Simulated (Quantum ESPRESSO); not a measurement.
# Magnetic state of CoPS3 from several starts

Wanted: the moments of CoPS3 and the energy of each order that was tried.

Method: PBE with U = 3.5 eV on Co d (ortho-atomic projectors); plane waves with GBRV 1.5 PBE potentials, no spin-orbit coupling, in Quantum ESPRESSO 7.5.

**Measured values to reproduce.**

“The magnetic properties and structure of the quasi-two-dimensional antiferromagnet CoPS3” (2017, arxiv:1706.07989) reports for CoPS3, monoclinic layered, by single-crystal neutron diffraction (D23) (single crystal, mostly single-domain, 10 K): moment (total ordered moment per Co, refined from D23 data) 3.5 ± 0.1 μB [refined total moment including orbital part; model-dependent, the other refinement of the …].

This is a report of a sequence of runs, with most program output left out.

## Step 1: Starting point

Symmetry: C2/m, No. 12, monoclinic system. Conventional cell: a = 5.770 Å, b = 9.993 Å, c = 6.860 Å, α = 90.00°, β = 106.34°, γ = 90.00°. Nearest to Co lie 6 S at 2.35 to 2.36 Å. P has 3 S at 2.07 to 2.08 Å and 1 P at 2.16 Å nearest. Nearest to S lie 1 P at 2.07 Å and 2 Co at 2.35 Å. S has 1 P at 2.08 Å and 2 Co at 2.36 Å nearest. Farther neighbours and most contacts between anions are not listed.

The cell comes from Materials Project 2023-11-01, a database of computed structures, and need not be the stable phase.

## Step 2: Start 1: ferro ++

The signs are those of the starting moments on the seeded atoms, the atoms that are given a moment.

The input, pw.in:

```
&CONTROL
  calculation = 'scf'
  prefix = 'pwscf'
  outdir = './tmp'
  pseudo_dir = './pseudo'
  disk_io = 'nowf'
/
&SYSTEM
  ibrav = 0
  celldm(1) = 8
  nat = 10
  ntyp = 3
  ecutwfc = 40
  ecutrho = 280
  nbnd = 56
  occupations = 'smearing'
  smearing = 'fd'
  degauss = 0.00367493
  nspin = 2
  starting_magnetization(1) = 0.1765
  starting_magnetization(2) = 0
  starting_magnetization(3) = 0
/
&ELECTRONS
  conv_thr = 2d-08
  electron_maxstep = 150
  mixing_beta = 0.3
/
ATOMIC_SPECIES
Co     58.9332 co_pbe_v1.2.uspp.F.UPF
P      30.9738 p_pbe_v1.5.uspp.F.UPF
S      32.0600 s_pbe_v1.4.uspp.F.UPF
CELL_PARAMETERS alat
   0.6815325614355   -1.1802364824711    0.0000000000000
   0.6815325614355    1.1802364824711    0.0000000000000
  -0.4557709969944    0.0000000000000    1.5549306698146
ATOMIC_POSITIONS crystal
Co      0.3332840000    0.6667160000    0.5000000000
Co      0.6667160000    0.3332840000    0.5000000000
P       0.0556550000    0.0556550000    0.6643210000
P       0.9443450000    0.9443450000    0.3356790000
S       0.0727000000    0.4273870000    0.7173930000
S       0.5726130000    0.9273000000    0.2826070000
S       0.2811000000    0.2811000000    0.2818470000
S       0.7189000000    0.7189000000    0.7181530000
S       0.4273870000    0.0727000000    0.7173930000
S       0.9273000000    0.5726130000    0.2826070000
K_POINTS automatic
6 6 6 0 0 0
HUBBARD {ortho-atomic}
U Co-3d 3.5000
```

Command:

```bash
$ OMP_NUM_THREADS=1 mpirun -n 4 pw.x -nk 4 -in pw.in > pw.out
```

Run time: 6.1 min. Hardware: 4 MPI ranks of Arm Neoverse V2, shared host; peak memory 1.6 GiB.

Spin moment in the atom's sphere by atom:

| atom | spin moment in the atom's sphere (μB) |
| --- | --- |
| Co1 | 2.38 |
| Co2 | 2.38 |
| P3 | 0.03 |
| P4 | 0.03 |
| S5 | 0.09 |
| S6 | 0.09 |
| S7 | 0.09 |
| S8 | 0.09 |
| S9 | 0.09 |
| S10 | 0.09 |

This step gave:

```
smearing term TS       : 3.59e-5 eV
magnetization          : 6 μB
absolute magnetization : 6.117 μB
final state            : ferromagnetic
```

Spin density in the ac plane of the conventional cell at fractional y = 0.000, with atoms of P and S within 0.2 Å of it.

Ten even steps from '_' (-0.005 e/Å³) to '@' (0.054 e/Å³), each cell a mean:
```
..............________..........
................____......::::..
::::::::................----::::
--++==--::............::==++--::
==++++--::::......::::==--::....
....::::::........==++**++--____
......::....____..==##@@@@==..__
..........________::++##**--....
::......____________..::::......
::........________________......
......::==--..__________......::
....::**@@%%==..______..........
____::**##****--........::::....
..__..--**====::......::::------
::::--==--..::........::--==**++
::::====--..............::--==--
..::::::..................::::::
............______..............
..........____________..........
```
Columns run along a (5.8 Å), rows up along c (6.9 Å), edges of the conventional cell, whose origin can differ from the input's. Atoms in or near the plane, at fractional coordinates: P at (0.06, 0.66), P at (0.94, 0.34), S at (0.28, 0.28), S at (0.72, 0.72).

Valence density in the ac plane of the conventional cell at fractional y = 0.000, with atoms of P and S within 0.2 Å of it. It is the smooth field of the valence electrons, not physical close to the nuclei.

Ten even steps from '_' (0.0 e/Å³) to '@' (1.3 e/Å³), each cell a mean:
```
________________________________
______________________......____
......______________::==++==::..
::::::::..________::++%%%%##==::
==--==--..______..==##**++##**++
==++----..______::++**##**%%##**
++**----..______::++%%**##****==
====--::________..==****==--==++
##++::..________..::::::....--++
**==::................____..--**
**==::::--==--::..______..::==**
--++==++####**--..______..----==
--**####****##--..____..::--==@@
++**%%**%%****--______..::==::--
====**##**##++..______..::------
..::==####++::__________........
__..::----..____________________
________________________________
________________________________
```
Columns run along a (5.8 Å), rows up along c (6.9 Å), edges of the conventional cell, whose origin can differ from the input's. Atoms in or near the plane, at fractional coordinates: P at (0.06, 0.66), P at (0.94, 0.34), S at (0.28, 0.28), S at (0.72, 0.72).

## Step 3: Run 2 (antiferro +−)

pw.in: that of step 2 with these lines changed.

```diff
@@ -11,6 +11,6 @@
   nat = 10
-  ntyp = 3
+  ntyp = 4
   ecutwfc = 40
   ecutrho = 280
-  nbnd = 56
+  nbnd = 53
   occupations = 'smearing'
@@ -20,4 +20,5 @@
   starting_magnetization(1) = 0.1765
-  starting_magnetization(2) = 0
+  starting_magnetization(2) = -0.1765
   starting_magnetization(3) = 0
+  starting_magnetization(4) = 0
 /
@@ -29,3 +30,4 @@
 ATOMIC_SPECIES
-Co     58.9332 co_pbe_v1.2.uspp.F.UPF
+Co1    58.9332 co_pbe_v1.2.uspp.F.UPF
+Co2    58.9332 co_pbe_v1.2.uspp.F.UPF
 P      30.9738 p_pbe_v1.5.uspp.F.UPF
@@ -37,4 +39,4 @@
 ATOMIC_POSITIONS crystal
-Co      0.3332840000    0.6667160000    0.5000000000
-Co      0.6667160000    0.3332840000    0.5000000000
+Co1     0.3332840000    0.6667160000    0.5000000000
+Co2     0.6667160000    0.3332840000    0.5000000000
 P       0.0556550000    0.0556550000    0.6643210000
@@ -50,2 +52,3 @@
 HUBBARD {ortho-atomic}
-U Co-3d 3.5000
+U Co1-3d 3.5000
+U Co2-3d 3.5000
```

Elapsed: 5.6 min, on 4 MPI ranks; peak memory 1.6 GiB.

Spin moment in the atom's sphere by atom:

```
atom  spin moment in the atom's sphere (μB)
 Co1                                   2.33
 Co2                                  -2.33
  P3                                   0.00
  P4                                   0.00
  S5                                   0.00
  S6                                   0.00
  S7                                   0.00
  S8                                   0.00
  S9                                   0.00
 S10                                   0.00
```

Numbers from this step:

```
smearing term TS       : 4.77e-7 eV
magnetization          : 0 μB
absolute magnetization : 5.356 μB
final state            : antiferromagnetic
```

Spin density in the ac plane of the conventional cell at fractional y = 0.000, with atoms of P and S within 0.2 Å of it.

Ten even steps from '_' (-0.97 × 1e-6 e/Å³) to '@' (1.32 × 1e-6 e/Å³), each cell a mean:
```
================================
==========------==========++====
========------------====**++++==
--======----==--------++%%@@====
--================--==++**==--::
::..==++============--**++==....
::..================--++##==::::
------============::--==**====--
------==============----====----
------==------++++++------------
----======------==========------
----==****------============----
::..--****==--==============::__
....--==**================++==--
----++##**==----==============--
====##%%**==------==--==--======
====**++++==------------========
================================
================================
```
Columns run along a (5.8 Å), rows up along c (6.9 Å), edges of the conventional cell, whose origin can differ from the input's. Atoms in or near the plane, at fractional coordinates: P at (0.06, 0.66), P at (0.94, 0.34), S at (0.28, 0.28), S at (0.72, 0.72).

Valence density in the ac plane of the conventional cell at fractional y = 0.000, with atoms of P and S within 0.2 Å of it. It is the smooth field of the valence electrons, not physical close to the nuclei.

Values in e/Å³, 19 rows by 16 columns, each cell a mean:
```
0.0 0.0 0.0 0.0 0.0 0.0 0.0 0.0 0.0 0.0 0.0 0.0 0.1 0.1 0.1 0.0
0.1 0.0 0.0 0.0 0.0 0.0 0.0 0.0 0.0 0.0 0.1 0.2 0.2 0.2 0.1 0.1
0.1 0.1 0.1 0.1 0.1 0.0 0.0 0.0 0.0 0.1 0.3 0.6 0.7 0.5 0.3 0.2
0.4 0.4 0.4 0.3 0.2 0.1 0.0 0.0 0.1 0.3 0.8 1.1 1.1 0.9 0.6 0.4
0.6 0.5 0.5 0.5 0.2 0.1 0.1 0.1 0.2 0.6 0.9 0.8 0.8 1.0 0.8 0.7
0.5 0.7 0.4 0.5 0.3 0.1 0.1 0.1 0.3 0.8 0.8 0.9 0.8 1.1 1.0 0.8
0.7 0.9 0.4 0.4 0.2 0.1 0.1 0.1 0.3 0.8 1.0 0.9 1.0 0.9 0.8 0.6
0.6 0.6 0.5 0.3 0.1 0.1 0.1 0.1 0.3 0.6 0.8 0.8 0.6 0.5 0.6 0.7
0.9 0.7 0.4 0.2 0.1 0.1 0.1 0.1 0.2 0.3 0.3 0.3 0.2 0.3 0.4 0.8
0.9 0.6 0.3 0.2 0.2 0.2 0.2 0.2 0.2 0.1 0.1 0.1 0.1 0.2 0.5 0.8
0.8 0.6 0.4 0.3 0.4 0.5 0.5 0.3 0.2 0.1 0.1 0.1 0.1 0.3 0.6 0.8
0.5 0.7 0.6 0.7 0.9 1.0 0.9 0.4 0.2 0.1 0.1 0.1 0.2 0.5 0.5 0.6
0.5 0.9 1.0 1.0 0.8 0.8 1.0 0.5 0.2 0.1 0.1 0.1 0.3 0.5 0.5 1.3
0.7 0.9 1.1 0.9 1.0 0.8 0.9 0.4 0.1 0.1 0.1 0.2 0.4 0.6 0.4 0.4
0.5 0.6 0.9 1.0 0.8 1.0 0.7 0.2 0.1 0.0 0.1 0.1 0.3 0.5 0.5 0.5
0.2 0.3 0.6 0.9 1.0 0.7 0.3 0.1 0.0 0.0 0.1 0.1 0.2 0.2 0.3 0.2
0.1 0.2 0.3 0.4 0.4 0.2 0.1 0.0 0.0 0.0 0.0 0.0 0.1 0.1 0.1 0.1
0.0 0.1 0.1 0.1 0.1 0.1 0.0 0.0 0.0 0.0 0.0 0.0 0.0 0.0 0.0 0.0
0.0 0.0 0.0 0.0 0.0 0.0 0.0 0.0 0.0 0.0 0.0 0.0 0.0 0.0 0.0 0.0
```
Columns run along a (5.8 Å), rows up along c (6.9 Å), edges of the conventional cell, whose origin can differ from the input's. Atoms in or near the plane, at fractional coordinates: P at (0.06, 0.66), P at (0.94, 0.34), S at (0.28, 0.28), S at (0.72, 0.72).

## Step 4: Run 3, typed as no spin polarisation

pw.in: that of step 3 with these lines changed.

```diff
@@ -11,3 +11,3 @@
   nat = 10
-  ntyp = 4
+  ntyp = 3
   ecutwfc = 40
@@ -18,7 +18,2 @@
   degauss = 0.00367493
-  nspin = 2
-  starting_magnetization(1) = 0.1765
-  starting_magnetization(2) = -0.1765
-  starting_magnetization(3) = 0
-  starting_magnetization(4) = 0
 /
@@ -30,4 +25,3 @@
 ATOMIC_SPECIES
-Co1    58.9332 co_pbe_v1.2.uspp.F.UPF
-Co2    58.9332 co_pbe_v1.2.uspp.F.UPF
+Co     58.9332 co_pbe_v1.2.uspp.F.UPF
 P      30.9738 p_pbe_v1.5.uspp.F.UPF
@@ -39,4 +33,4 @@
 ATOMIC_POSITIONS crystal
-Co1     0.3332840000    0.6667160000    0.5000000000
-Co2     0.6667160000    0.3332840000    0.5000000000
+Co      0.3332840000    0.6667160000    0.5000000000
+Co      0.6667160000    0.3332840000    0.5000000000
 P       0.0556550000    0.0556550000    0.6643210000
@@ -52,3 +46,2 @@
 HUBBARD {ortho-atomic}
-U Co1-3d 3.5000
-U Co2-3d 3.5000
+U Co-3d 3.5000
```

Elapsed: 2.7 min, on 4 MPI ranks; peak memory 1.1 GiB.

Read from the output:

* smearing term TS: 0.04068 eV
* final state: non-magnetic (no spin polarisation)

## Step 5: Energies of the orders

An order is kept where moments of 0.15 μB or more survive with the typed signs; meshes match where a doubled cell samples the same k points as the first cell.

Orders:

```csv
start,final state,typed order kept,energy over the lowest (meV a seeded atom),largest site moment (μB),net moment (μB a cell of the first run),mesh matched,CPU time (s)
ferro ++,ferromagnetic,yes,54.36,2.375,6,yes,1458
antiferro +-,antiferromagnetic,yes,0,2.333,0,yes,1354
no spin polarisation,non-magnetic,-,427.2,0,0,yes,650.8
```

## Step 6: Occupations of the corrected shells in the lowest state

Occupations of the Hubbard shells:

```
block  type  shell  spin  electrons             occupation numbers
    1   Co1     3d    up      4.915  0.979 0.979 0.982 0.982 0.993
    1   Co1     3d  down       2.56  0.070 0.288 0.290 0.956 0.956
    2   Co2     3d    up       2.56  0.070 0.288 0.290 0.956 0.956
    2   Co2     3d  down      4.915  0.979 0.979 0.982 0.982 0.993
```

## Step 7: Outcome

* lowest state found: antiferromagnetic (from antiferro +-)
* largest site moment: 2.33 μB
* next state with moments: ferromagnetic, 54.4 meV a seeded atom higher
* state without moments (under the same U): 427 meV a seeded atom higher

**Reading.** Under a U the spinless run pays the Hubbard penalty of a partly filled shell, so its energy overstates what forming the moments gains. This is the lowest of 3 collinear or spinless starts, no proof of the ground state. A computed site moment is spin alone and hangs on the region that is counted: the program's spheres do not touch and miss the tail of the moment. Measured moments hold any orbital part as well, and belong to the order of the sample, which need not be the order of this run.

Comparison with the measured values:

```
        quantity  measured   in the sphere  projected shell
moment (Co) (μB)       3.5  2.33 (-33.3 %)   2.36 (-32.7 %)
```

Measured values from arxiv:1706.07989 (2017).

**Verdict.** For the moment, of the levels listed nearest comes projected shell (-32.7 %) and farthest in the sphere (-33.3 %). No cell relaxation is part of this session.

[Logs and program files are shortened in this print: banners, set-up blocks, solver, clock and traceback lines can be left out without a mark of their own.]

[Logs are printed without paths, hosts, clocks, repeated set-up lines and the standing remarks that a program may print on its own settings, such as how far it seeks lower states.]

[Hosts, paths, dates, database ids (printed as entryN), source tags and the programs' standing remarks are cut or masked in the printed files.]

[Where a cell is said to come from a database of computed structures, the database is the Materials Project.]
